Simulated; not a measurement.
## GdCu2Si2: parallel and opposed starts

Does GdCu2Si2 prefer parallel or opposed moments?

Method: PBEsol with U = 6 eV on Gd f; plane-wave spin-polarised DFT, collinear, default PAW files, self-consistent single point.

## Step 1: Starting point

It takes space group I4/mmm (No. 139, tetragonal). The conventional cell has a = 3.922 Å, b = 3.922 Å, c = 9.993 Å, α = 90.00°, β = 90.00°, γ = 90.00°. Gd has 10 Si at 3.07 to 3.68 Å and 8 Cu at 3.18 Å nearest. Nearest to Si lie 4 Cu at 2.29 Å and 5 Si at 2.64 to 3.64 Å and 5 Gd at 3.07 to 3.68 Å. Cu has 4 Si at 2.29 Å and 4 Cu at 2.77 Å and 4 Gd at 3.18 Å nearest. Farther neighbours are not listed.

## Step 2: Start 1: ferro +

The first start has every moment pointing the same way.

input.yaml

```yaml
crystal:
  lattice:
    - [-1.961, 1.961, 4.9965]
    - [1.961, -1.961, 4.9965]
    - [1.961, 1.961, -4.9965]
  atoms:
    - { symbol: Gd, position: [0.0, 0.0, 0.0], spin: 7.0 }
    - { symbol: Si, position: [0.368, 0.368, 0.0] }
    - { symbol: Si, position: [0.632, 0.632, 0.0] }
    - { symbol: Cu, position: [0.75, 0.25, 0.5] }
    - { symbol: Cu, position: [0.25, 0.75, 0.5] }
magnetization:
  spin_polarized: true
kpoints:
  mp_grid: { grid: [14, 14, 14] }
hamiltonian:
  xc: pbesol
  hubbard:
    sites: [{ species: Gd, l: f, u_eff: 6.0 }]
    projectors: ortho-atomic
scf:
  occupations: { method: fermi_dirac, width: 0.1 }
  lower_state_search: "off"
checkpoint:
  write: ground.run
  compress: false
  write_wavefunctions: false
  write_every: 100000
```

Launch:

```console
dft run input.yaml --threads 4 --pin off --max-ram 8192MiB --backend cpu --events-out ev --progress --plain --runs-dir out
```

Numbers of over 12 decimals in the logs are rounded to 6 here.

Log:

```text
basis.fft_grid_basis auto: the FFT boxes are laid along the combinations [[1, 0, 1], [0, 1, 1], [0, 0, 1]] of the cell's own vectors, 3.922, 3.922 and 5.715 Å long. The dense box has 27×27×40 points. Along the cell's own vectors, as sized, it would have 40×40×40, 2.19 times as many. Of the 16 symmetry operations that the crystal satisfies within crystal.symmetry.tolerance (time reversal apart; of a slab, those that k [...]
Engine: dft, aarch64-unknown-linux-gnu
Pseudopotentials: kind: paw
Pseudopotential: Gd, paw, valence charge 18, recommended cutoff 420 eV (normal), Gd.paw
Pseudopotential: Si, paw, valence charge 4, recommended cutoff 420 eV (normal), Si.paw
Pseudopotential: Cu, paw, valence charge 19, recommended cutoff 420 eV (normal), Cu.paw
Functional definition: PBEsol
  exchange = pbesol_x
  correlation = pbesol_c
Crystal: 5 atoms, lattice volume = 76.857 Å³
Basis set: ecut = 420 eV, 1517 PW (Γ), FFT grids on a1+a3, a2+a3, a3
Bands: 43, of which v1, the nominal top of the filled ones, is band 32 counted from 1 (31 counted from 0)
Symmetry: 16 space group operations
Space group: I4/mmm (ITA 139), of the structure as read, at distance tolerance 4.3e-5 Å
Magnetic group: BNS 139.531 (UNI 1191), of the structure as read, at distance tolerance 4.3e-5 Å
k-points: 244 of 2744
Non-local potential: Gd, projectors of the file, l = 0: 3, l = 1: 2, l = 2: 2, l = 3: 3
Non-local potential: Si, projectors of the file, l = 0: 2, l = 1: 2, l = 2: 2
Non-local potential: Cu, projectors of the file, l = 0: 3, l = 1: 2, l = 2: 3, l = 3: 1
PAW form: soft (Blöchl's): semilocal exchange-correlation on the pseudo side does not see the compensation charge
PAW frozen core: Gd, regenerated for the run's functional, and the local potential with it (the file was generated under x = pbe(κ = 0.804, μ = 0.219515), c = pbe(β = 0.066725))
PAW frozen core: Si, regenerated for the run's functional, and the local potential with it (the file was generated under x = pbe(κ = 0.804, μ = 0.219515), c = pbe(β = 0.066725))
PAW frozen core: Cu, regenerated for the run's functional, and the local potential with it (the file was generated under x = pbe(κ = 0.804, μ = 0.219515), c = pbe(β = 0.066725))
PAW one-centre angular grid: Gd, 590 points (default); XC on 64 Gauss nodes
PAW one-centre angular grid: Si, 110 points (default); XC on 64 Gauss nodes
PAW one-centre angular grid: Cu, 590 points (default); XC on 64 Gauss nodes
Initial density: superposition of atomic densities (chi_scale 0.1, normalization cell, long waves kept (reshape's long-wave potential 0.00 eV rms))
Starting moments: Σ|m| = 7 μB on 1 of 5 sites
Initial wavefunctions: pseudopotential atomic-orbital guess
Functional: x = pbesol(κ = 0.804, μ = 0.123457), c = pbesol(β = 0.046)
SCF iter   1: F=—  HF=-23668.901497 eV  |F-HF|=—  |Δ(HF+E_count)|=         —  Δρ=4.26e-1 (↑4.26e-1 ↓4.15e-1)  dr2=5.25e2  dr2_m=2.78e0  M=4.933 μB ∫|m|=5.125 μB  β_m=0.30  ethr=3.10e-3  ⟨swp⟩=6.4  Hψ=79585  notcnv=0
preconditioner: auto → Kerker (q_TF=auto, 2.646 Å⁻¹)  [metal: Δε(μ)=0.000 eV  Ē_g=8.999 eV  σ=0.100 eV  W_gap=0.00  n_scr=32 (ndim 8)  ℏωp=28.7 eV  f_vac=0.000  D(μ)=16.99/eV (n_scr^D=326)]
spin=Collinear: Kerker preconditioning applied to the charge; magnetization (m = ρ↑ − ρ↓) channel mixes plain (no charge-response kernel on spin).
SCF iter   2: F=—  HF=-23682.348991 eV  |F-HF|=—  |Δ(HF+E_count)|=    1.34e1  Δρ=2.89e-1 (↑2.89e-1 ↓2.82e-1)  dr2=2.08e2  dr2_m=1.18e0  M=4.468 μB ∫|m|=4.622 μB  β_m=0.30  ethr=3.10e-3  ⟨swp⟩=7.1  Hψ=72113  notcnv=0  defer=230
SCF iter   3: F=—  HF=-23650.421335 eV  |F-HF|=—  |Δ(HF+E_count)|=    3.19e1  Δρ=1.91e-1 (↑1.77e-1 ↓1.91e-1)  dr2=6.96e0  dr2_m=2.04e1  M=7.175 μB ∫|m|=7.381 μB  β_m=1.00  ethr=3.10e-3  ⟨swp⟩=5.1  Hψ=68273  notcnv=1  defer=1028
SCF iter   4: F=—  HF=-23645.978736 eV  |F-HF|=—  |Δ(HF+E_count)|=    4.44e0  Δρ=2.77e-2 (↑2.03e-2 ↓2.77e-2)  dr2=8.12e-1  dr2_m=4.34e-2  M=7.108 μB ∫|m|=7.354 μB  β_m=1.00  ethr=3.10e-3  ⟨swp⟩=3.9  Hψ=51268  notcnv=0  defer=522
SCF iter   5: F=—  HF=-23648.721270 eV  |F-HF|=—  |Δ(HF+E_count)|=    2.74e0  Δρ=1.51e-2 (↑1.47e-2 ↓1.51e-2)  dr2=6.56e-1  dr2_m=7.09e-5  M=7.092 μB ∫|m|=7.318 μB  β_m=0.30  ethr=1.27e-3  ⟨swp⟩=3.0  Hψ=47381  notcnv=0  defer=893
Mixer restart at iter 5: flushing history
spin-set hold released at iteration 5 (site moments contracting): the magnetisation degrees of freedom join the quasi-Newton model from the next iteration; the mixer history was flushed
SCF iter   6: F=—  HF=-23649.988594 eV  |F-HF|=—  |Δ(HF+E_count)|=    1.27e0  Δρ=1.26e-2 (↑1.26e-2 ↓1.20e-2)  dr2=2.69e-1  dr2_m=2.33e-4  M=7.090 μB ∫|m|=7.301 μB  β_m=0.60  ethr=1.03e-3  ⟨swp⟩=2.6  Hψ=38841  notcnv=0  defer=887
SCF iter   7: F=—  HF=-23652.537829 eV  |F-HF|=—  |Δ(HF+E_count)|=    2.55e0  Δρ=5.49e-2 (↑5.49e-2 ↓5.46e-2)  dr2=5.85e0  dr2_m=1.62e-3  M=7.101 μB ∫|m|=7.303 μB  β_m=0.45  ethr=4.20e-4  ⟨swp⟩=3.8  Hψ=56660  notcnv=0  defer=909
SCF iter   8: F=—  HF=-23651.335114 eV  |F-HF|=—  |Δ(HF+E_count)|=    1.20e0  Δρ=5.28e-3 (↑5.28e-3 ↓5.03e-3)  dr2=6.16e-2  dr2_m=1.37e-3  M=7.091 μB ∫|m|=7.278 μB  β_m=0.54  ethr=4.20e-4  ⟨swp⟩=3.2  Hψ=53811  notcnv=0  defer=818
SCF iter   9: F=—  HF=-23651.321788 eV  |F-HF|=—  |Δ(HF+E_count)|=   1.33e-2  Δρ=2.22e-3 (↑2.21e-3 ↓2.22e-3)  dr2=1.38e-2  dr2_m=1.53e-4  M=7.094 μB ∫|m|=7.281 μB  β_m=0.64  ethr=9.63e-5  ⟨swp⟩=1.4  Hψ=25390  notcnv=0  defer=817
SCF iter  10: F=—  HF=-23651.318576 eV  |F-HF|=—  |Δ(HF+E_count)|=   3.21e-3  Δρ=7.33e-4 (↑7.17e-4 ↓7.33e-4)  dr2=1.25e-3  dr2_m=1.74e-6  M=7.096 μB ∫|m|=7.284 μB  β_m=0.82  ethr=2.16e-5  ⟨swp⟩=2.1  Hψ=30892  notcnv=0  defer=817
SCF iter  11: F=—  HF=-23651.318848 eV  |F-HF|=—  |Δ(HF+E_count)|=   2.72e-4  Δρ=5.32e-4 (↑5.32e-4 ↓5.06e-4)  dr2=6.73e-4  dr2_m=2.51e-6  M=7.097 μB ∫|m|=7.285 μB  β_m=0.82  ethr=1.95e-6  ⟨swp⟩=2.4  Hψ=29957  notcnv=0  defer=817
SCF iter  12: F=—  HF=-23651.318699 eV  |F-HF|=—  |Δ(HF+E_count)|=   1.49e-4  Δρ=7.07e-5 (↑6.71e-5 ↓7.07e-5)  dr2=2.89e-5  dr2_m=5.00e-8  M=7.097 μB ∫|m|=7.285 μB  β_m=0.90  ethr=1.05e-6  ⟨swp⟩=2.1  Hψ=29248  notcnv=0  defer=817
SCF iter  13: F=—  HF=-23651.318699 eV  |F-HF|=—  |Δ(HF+E_count)|=   2.60e-7  Δρ=2.71e-5 (↑2.71e-5 ↓2.49e-5)  dr2=2.02e-6  dr2_m=2.80e-8  M=7.097 μB ∫|m|=7.286 μB  β_m=0.95  ethr=4.51e-8  ⟨swp⟩=2.5  Hψ=35003  notcnv=0  defer=843
SCF iter  14: F=—  HF=-23651.318698 eV  |F-HF|=—  |Δ(HF+E_count)|=   4.70e-7  Δρ=1.05e-5 (↑1.02e-5 ↓1.05e-5)  dr2=3.27e-7  dr2_m=7.45e-10  M=7.097 μB ∫|m|=7.286 μB  β_m=0.97  ethr=3.16e-9  ⟨swp⟩=2.0  Hψ=32677  notcnv=0  defer=843
iter 15 met the thresholds in force, and the SCF goes on: an eigenvalue changes by 0.53 meV, over its tolerance of 0.50 meV (output.eigenvalues, Limitations)
SCF iter  15: F=-23651.318698 eV  HF=-23651.318698 eV  |F-HF|=1.95e-8  |Δ(HF+E_count)|=   2.15e-8  Δρ=1.80e-6 (↑1.80e-6 ↓1.76e-6)  dr2=1.25e-8  dr2_m=2.62e-10  M=7.097 μB ∫|m|=7.285 μB  β_m=0.98  ethr=1.56e-10  ⟨swp⟩=9.1  Hψ=76331  notcnv=0
SCF iter  16: F=-23651.318698 eV  HF=-23651.318698 eV  |F-HF|=1.82e-10  |Δ(HF+E_count)|=   5.32e-9  Δρ=2.60e-7 (↑2.50e-7 ↓2.60e-7)  dr2=1.67e-10  dr2_m=6.09e-13  M=7.097 μB ∫|m|=7.285 μB  ethr=1.96e-11  ⟨swp⟩=1.3  Hψ=54388  notcnv=0
SCF 1 converged in 16 iterations: F = -23651.318698 eV  dr2 = 1.67e-10
  greatest PAW one-centre occupation: 1.000 electrons in one spin orbital (limit 2), on the Cu atom at site 4 (counted from 0), in its partial waves of l = 0
SCF converged after 16 iterations
an eigenvalue changed by more than its tolerance at an iteration that met the thresholds in force, so the SCF went on 1 time: the last check found none over its tolerance
Magnetization: 7.0973 μB (35.5487 up, 28.4513 down)
Absolute magnetization: 7.2896 μB (∫|ρ↑−ρ↓|, with the PAW one-centre terms)
Spin contamination: 0.0435 ħ² per cell (⟨S²⟩ above its minimum at these occupations)
Per-site moments (μB) at R_I (Å): [(7.073192, 1.266785), (-0.019021, 0.943893), (-0.019021, 0.943893), (-0.010986, 0.943893), (-0.010986, 0.943893)]
Free energy (F): -23651.318698 eV
Harris-Foulkes:  -23651.318698 eV  (|F-HF|=1.82e-10)
Internal energy: -23651.280275 eV  (E = F + TS)
E sigma→0 (E₀):  -23651.299487 eV
Entropy (-TS):   -0.038423 eV (-7.685 meV/atom)
Fermi energy:    14.515650 eV
--- Per-component energies (eV) ---
  E_band       = -791.115046
  E_kinetic    = 1093.938793
  E_local      = -12506.526682  (includes V_loc(G=0)·N_el)
  E_nonlocal   = 1111.710284
  E_hartree    = 5554.147615
  E_xc         = -526.830338
  E_vxc        = -587.058215  (∫ρ·V_xc dr)
  E_hubbard    = 0.101446  (on-site DFT+U / exact-exchange correction)
  E_vhub       = -20.854839  (the Hubbard potential's part of the band-sum identity)
  E_paw        = -10586.248569  (= ΣΔE_a)
  E_vpaw       = -990.619799  (= ΣTr[D̂ρ^β])
  E_aug_tail   = 0.000523  (compensation charges beyond the density's cutoff)
  E_ewald      = -7792.710044
  E_core_change = 1.136697  (= ΣΔE_core)
  E_smearing   = -0.038423  (= −TS)
  E_closure    = 0.000000  (closes the sum)
  Σ components = -23651.318698   (vs F -23651.318698, Δ=0.00e0)
Occupation matrices written to <dir>
```

Wall time 46 s (4 threads of Arm Neoverse V2, shared host); peak memory 1.4 GiB.

Site moment by atom:

| atom | site moment (μB) |
| --- | --- |
| Gd1 | 7.07 |
| Si2 | -0.02 |
| Si3 | -0.02 |
| Cu4 | -0.01 |
| Cu5 | -0.01 |

The run ends ferromagnetic, with moments up to 7.07 μB.

## Step 3: Order 2, typed as antiferro q=(0,0,1/2) +−

Wavevectors q are in fractions of the reciprocal vectors of the first cell as typed.

Now an order with opposed moments, at the same cutoff and smearing.

The cell is doubled to 10 atoms to hold this order.

input.yaml, the sections that differ from step 2:

```yaml
crystal:
  lattice:
    - [-1.961, 1.961, 4.9965]
    - [1.961, -1.961, 4.9965]
    - [3.922, 3.922, -9.993]
  atoms:
    - { symbol: Gd, position: [0.0, 0.0, 0.0], spin: 7.0 }
    - { symbol: Gd, position: [0.0, 0.0, 0.5], spin: -7.0 }
    - { symbol: Si, position: [0.368, 0.368, 0.0] }
    - { symbol: Si, position: [0.368, 0.368, 0.5] }
    - { symbol: Si, position: [0.632, 0.632, 0.0] }
    - { symbol: Si, position: [0.632, 0.632, 0.5] }
    - { symbol: Cu, position: [0.75, 0.25, 0.25] }
    - { symbol: Cu, position: [0.75, 0.25, 0.75] }
    - { symbol: Cu, position: [0.25, 0.75, 0.25] }
    - { symbol: Cu, position: [0.25, 0.75, 0.75] }
kpoints:
  mp_grid: { grid: [14, 14, 7] }
# magnetization, hamiltonian, scf, checkpoint: as in step 2
```

Log:

```text
[...]
Crystal: 10 atoms, lattice volume = 153.713 Å³
Basis set: ecut = 420 eV, 3011 PW (Γ), FFT grids on a1+a2+a3, a2, −a1+a2
Bands: 86, of which v1, the nominal top of the filled ones, is band 64 counted from 1 (63 counted from 0)
Symmetry: 8 space group operations
[...]
k-points: 228 of 1372
[...]
Starting moments: Σ|m| = 14 μB on 2 of 10 sites
Starting magnetic order: antiferromagnet; a translation exchanges its spin sublattices: spin-degenerate at every k-point
[...]
SCF iter   1: F=—  HF=-47338.088273 eV  |F-HF|=—  |Δ(HF+E_count)|=         —  Δρ=4.20e-1 (↑4.20e-1 ↓4.20e-1)  dr2=1.05e3  dr2_m=5.52e0  M=0.000 μB ∫|m|=10.405 μB  β_m=0.30  ethr=3.10e-3  ⟨swp⟩=6.2  Hψ=75427  notcnv=0  defer=68
[...]
SCF iter  15: F=-47302.639034 eV  HF=-47302.639034 eV  |F-HF|=3.51e-8  |Δ(HF+E_count)|=   4.70e-8  Δρ=1.61e-6 (↑1.61e-6 ↓1.61e-6)  dr2=2.55e-8  dr2_m=5.81e-10  M=0.000 μB ∫|m|=14.505 μB  ethr=7.81e-11  ⟨swp⟩=11.1  Hψ=87588  notcnv=0
SCF 1 converged in 15 iterations: F = -47302.639034 eV  dr2 = 2.55e-8
[...]
SCF converged after 15 iterations
Magnetization: 0.0000 μB (64.0000 up, 64.0000 down)
Absolute magnetization: 14.5186 μB (∫|ρ↑−ρ↓|, with the PAW one-centre terms)
[...]
Per-site moments (μB) at R_I (Å): [(7.078033, 1.266785), (-7.078033, 1.266785), (0.00288732, 0.943893), (-0.00288732, 0.943893), (0.00288732, 0.943893), (-0.00288732, 0.943893), (-8.478637312723968e-18, 0.943893), (-7.439455163689819e-17, 0.943893), (-3.351183735195141e-17, 0.943893), (8.339461667270689e-17, 0.943893)]
Free energy (F): -47302.639034 eV
[...]
Internal energy: -47302.562016 eV  (E = F + TS)
E sigma→0 (E₀):  -47302.600525 eV
Entropy (-TS):   -0.077017 eV (-7.702 meV/atom)
Fermi energy:    14.516455 eV
[...]
Occupation matrices written to <dir>
```

Elapsed: 85 s, on 4 threads; peak memory 4.1 GiB; 5.6 min of CPU time.

Site moment by atom:

| atom | site moment (μB) |
| --- | --- |
| Gd1 | 7.08 |
| Gd2 | -7.08 |
| Si3 | 0.00 |
| Si4 | 0.00 |
| Si5 | 0.00 |
| Si6 | 0.00 |
| Cu7 | 0.00 |
| Cu8 | 0.00 |
| Cu9 | 0.00 |
| Cu10 | 0.00 |

The run ends antiferromagnetic, with moments up to 7.08 μB, 0.164 meV an atom below the first run in free energy.

## Step 4: Run 3 (antiferro q=(1/2,1/2,1/2) +−)

A self-consistent run from these starting moments shows which magnetic state they lead to.

This order needs a doubled cell of 10 atoms.

This run holds the same structure in another cell (a 5.715 → 11.429 Å, b 5.715 → 9.993 Å, c 11.429 → 3.922 Å, α 139.9 → 90.0°, β 139.9 → 69.9°, γ 58.1 → 29.0°).

input.yaml, the sections that differ from step 3:

```yaml
crystal:
  lattice:
    - [-3.922, 3.922, 9.993]
    - [0.0, 0.0, 9.993]
    - [0.0, 3.922, 0.0]
  atoms:
    - { symbol: Gd, position: [0.0, 0.0, 0.0], spin: 7.0 }
    - { symbol: Gd, position: [0.5, 0.0, 0.0], spin: -7.0 }
    - { symbol: Si, position: [0.0, 0.368, 0.0] }
    - { symbol: Si, position: [0.5, 0.368, 0.0] }
    - { symbol: Si, position: [0.0, 0.632, 0.0] }
    - { symbol: Si, position: [0.5, 0.632, 0.0] }
    - { symbol: Cu, position: [0.0, 0.25, 0.5] }
    - { symbol: Cu, position: [0.5, 0.25, 0.5] }
    - { symbol: Cu, position: [0.5, 0.75, 0.5] }
    - { symbol: Cu, position: [0.0, 0.75, 0.5] }
kpoints:
  mp_grid: { grid: [7, 14, 14] }
# magnetization, hamiltonian, scf, checkpoint: as in step 3
```

Log:

```text
[...]
Crystal: 10 atoms, lattice volume = 153.713 Å³
Basis set: ecut = 420 eV, 3009 PW (Γ)
Bands: 86, of which v1, the nominal top of the filled ones, is band 64 counted from 1 (63 counted from 0)
Symmetry: 16 space group operations
[...]
k-points: 144 of 1372
[...]
Starting moments: Σ|m| = 14 μB on 2 of 10 sites
[...]
Free energy (F): -47302.637238 eV
[...]
Internal energy: -47302.560078 eV  (E = F + TS)
E sigma→0 (E₀):  -47302.598658 eV
Entropy (-TS):   -0.077160 eV (-7.716 meV/atom)
Fermi energy:    14.519018 eV
[...]
Occupation matrices written to <dir>
[key lines of the parts left out:]
SCF converged after 15 iterations
Magnetization: 0.0000 μB (64.0000 up, 64.0000 down)
```

Elapsed: 56 s, on 4 threads; peak memory 2.9 GiB; 3.7 min of CPU time.

Site moment by atom:

| atom | site moment (μB) |
| --- | --- |
| Gd1 | 7.08 |
| Gd2 | -7.08 |
| Si3 | 0.01 |
| Si4 | -0.01 |
| Si5 | 0.01 |
| Si6 | -0.01 |
| Cu7 | 0.00 |
| Cu8 | 0.00 |
| Cu9 | 0.00 |
| Cu10 | 0.00 |

The run ends antiferromagnetic, with moments up to 7.08 μB.

## Step 5: Start 4: antiferro q=(0,1/2,0) +−

A self-consistent run from these starting moments shows which magnetic state they lead to.

The cell is doubled to 10 atoms to hold this order.

This run holds the same structure in another cell (a 11.429 → 5.715 Å, b 9.993 → 11.429 Å, c 3.922 → 5.715 Å, α 90.0 → 139.9°, β 69.9 → 139.9°, γ 29.0 → 58.1°).

input.yaml, the sections that differ from step 4:

```yaml
crystal:
  lattice:
    - [-1.961, 1.961, 4.9965]
    - [3.922, -3.922, 9.993]
    - [1.961, 1.961, -4.9965]
  atoms:
    - { symbol: Gd, position: [0.0, 0.0, 0.0], spin: 7.0 }
    - { symbol: Gd, position: [0.0, 0.5, 0.0], spin: -7.0 }
    - { symbol: Si, position: [0.368, 0.184, 0.0] }
    - { symbol: Si, position: [0.368, 0.684, 0.0] }
    - { symbol: Si, position: [0.632, 0.316, 0.0] }
    - { symbol: Si, position: [0.632, 0.816, 0.0] }
    - { symbol: Cu, position: [0.75, 0.125, 0.5] }
    - { symbol: Cu, position: [0.75, 0.625, 0.5] }
    - { symbol: Cu, position: [0.25, 0.375, 0.5] }
    - { symbol: Cu, position: [0.25, 0.875, 0.5] }
kpoints:
  mp_grid: { grid: [14, 7, 14] }
# magnetization, hamiltonian, scf, checkpoint: as in step 4
```

Log:

```text
[...]
Crystal: 10 atoms, lattice volume = 153.713 Å³
Basis set: ecut = 420 eV, 3023 PW (Γ), FFT grids on a1+a3, a2+2a3, a3
Bands: 86, of which v1, the nominal top of the filled ones, is band 64 counted from 1 (63 counted from 0)
Symmetry: 4 space group operations
[...]
k-points: 372 of 1372
[...]
Starting moments: Σ|m| = 14 μB on 2 of 10 sites
[...]
Free energy (F): -47302.640400 eV
[...]
Internal energy: -47302.563937 eV  (E = F + TS)
E sigma→0 (E₀):  -47302.602169 eV
Entropy (-TS):   -0.076463 eV (-7.646 meV/atom)
Fermi energy:    14.515977 eV
[...]
Occupation matrices written to <dir>
[key lines of the parts left out:]
SCF converged after 16 iterations
Magnetization: 0.0000 μB (64.0000 up, 64.0000 down)
```

Elapsed: 2.6 min, on 4 threads; peak memory 6.3 GiB.

The run ends antiferromagnetic, with moments up to 7.08 μB, 0.300 meV an atom below the first run in free energy.

## Step 6: The states side by side

Lowest of the starts tried; no proof of the ground state. Ranking, by row:

| typed order | final state | order kept | energy over the lowest (meV an atom) | energy (meV a magnetic atom) | largest moment (μB) | net moment (μB a cell) | atoms |
| --- | --- | --- | --- | --- | --- | --- | --- |
| antiferro q=(0,1/2,0) +- | antiferromagnetic | yes | 0 | 0 | 7.08 | 0 | 10 |
| antiferro q=(0,0,1/2) +- | antiferromagnetic | yes | 0.137 | 0.683 | 7.078 | 0 | 10 |
| ferro + | ferromagnetic | yes | 0.3 | 1.502 | 7.073 | 7.097 | 5 |
| antiferro q=(1/2,1/2,1/2) +- | antiferromagnetic | yes | 0.316 | 1.581 | 7.075 | 0 | 10 |

## Step 7: Results

```json
{
  "lowest state found": "antiferromagnetic (typed antiferro q=(0,1/2,0) +−)",
  "largest site moment in that state": "7.08 μB",
  "net moment a cell in that state": "0 μB",
  "next state": "antiferromagnetic, 0.683 meV a magnetic atom higher"
}
```

**Reading.** Of the runs that finished, the antiferromagnetic state from the start «antiferro q=(0,1/2,0) +−» lies lowest, with moments up to 7.08 μB, 0.68 meV a magnetic atom below the next, another antiferromagnetic state. The two lowest states lie so close that the mesh, the functional or spin–orbit coupling could swap them. The moments on Gd change by no more than 1 % between the orders, so they keep their size. These are free energies at a smearing of 0.1 eV; extrapolated to zero width the step to the next state is 0.822 meV a magnetic atom.

**Limits.** Only free energies at a smearing of 0.1 eV are compared; with states at the Fermi level the differences shift at zero width. Only 4 distinct end states were reached, which is no proof of the ground state: further patterns and wavevectors are not in the ranking. The cell is a database entry; whether it is the phase that this substance takes at low temperature was not checked, so the results belong to this structure alone. The program's own search for lower states was off in the run that this rests on. The 4f shell is half filled, so it carries no orbital moment to first order.

[Logs and program files are shortened in this print: banners, set-up blocks, solver, clock and traceback lines can be left out without a mark of their own.]

[Logs are printed without paths, hosts, clocks, repeated set-up lines and the standing remarks that a program may print on its own settings, such as how far it seeks lower states.]

[Hosts, paths, dates, database ids (printed as entryN), source tags and the programs' standing remarks are cut or masked in the printed files.]

[Where a cell is said to come from a database of computed structures, the database is the Materials Project.]
